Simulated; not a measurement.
## TlCrSe2: parallel and opposed starts: cost of one run

PBEsol with U = 3.5 eV on Cr d; plane-wave spin-polarised DFT, collinear, default PAW files, self-consistent single point. The cell holds 4 atoms.

input.yaml

```yaml
crystal:
  lattice:
    - [1.794473128, 1.0360395435, 9.223412]
    - [-1.794473128, 1.0360395435, 9.223412]
    - [0.0, -2.072079087, 9.223412]
  atoms:
    - { symbol: Cr, position: [0.0, 0.0, 0.0], spin: 3.0 }
    - { symbol: Tl, position: [0.5, 0.5, 0.5] }
    - { symbol: Se, position: [0.38463233, 0.38463233, 0.38463233] }
    - { symbol: Se, position: [0.61536767, 0.61536767, 0.61536767] }
magnetization:
  spin_polarized: true
kpoints:
  mp_grid: { grid: [10, 10, 10] }
hamiltonian:
  xc: pbesol
  hubbard: { sites: [{ species: Cr, l: d, u_eff: 3.5 }] }
scf:
  occupations: { method: fermi_dirac, width: 0.05 }
checkpoint:
  write: ground.run
  compress: false
  write_wavefunctions: false
  write_every: 100000
```

Launch:

```sh
$ dft run input.yaml --threads 2 --pin off --max-ram 5120MiB --backend cpu --events-out ev --progress --plain --runs-dir out
```

The cutoff in use is 420 eV. For reference, a run of the same kind (8 atoms, 141 k-points, 75 bands, 3,987 plane waves and two spins; 18 SCF cycles) took 3 min and 3.3 GiB on the same hardware.

**Question.** How long does this run take on 2 threads of Arm Neoverse V1, shared host, and how much memory does it need?

A cutoff of 420 eV is a sphere of radius 10.5 Å⁻¹, so a cell of 103 Å³ holds about V·G³/6π² = 2,011 plane waves. Symmetry cuts the 10×10×10 mesh from 1000 to 116 points. The run has 116 k-points, 38 bands, 1,969 plane waves and two spins. Taking the work of a cycle as k-points × spins × bands × plane waves, that is 0.21 times the reference, or 38 s at the reference's 18 cycles. The run needed as many. One copy of the wavefunctions takes 0.26 GiB at 16 bytes a coefficient, against 1.3 GiB in the reference; grids, projectors and work arrays come on top. Measured: about 49 s, with a peak of 0.98 GiB. The run took longer than this simple count says.

[Logs and program files are shortened in this print: banners, set-up blocks, solver, clock and traceback lines can be left out without a mark of their own.]

[Logs are printed without paths, hosts, clocks, repeated set-up lines and the standing remarks that a program may print on its own settings, such as how far it seeks lower states.]

[Hosts, paths, dates, database ids (printed as entryN), source tags and the programs' standing remarks are cut or masked in the printed files.]

[Where a cell is said to come from a database of computed structures, the database is the Materials Project.]
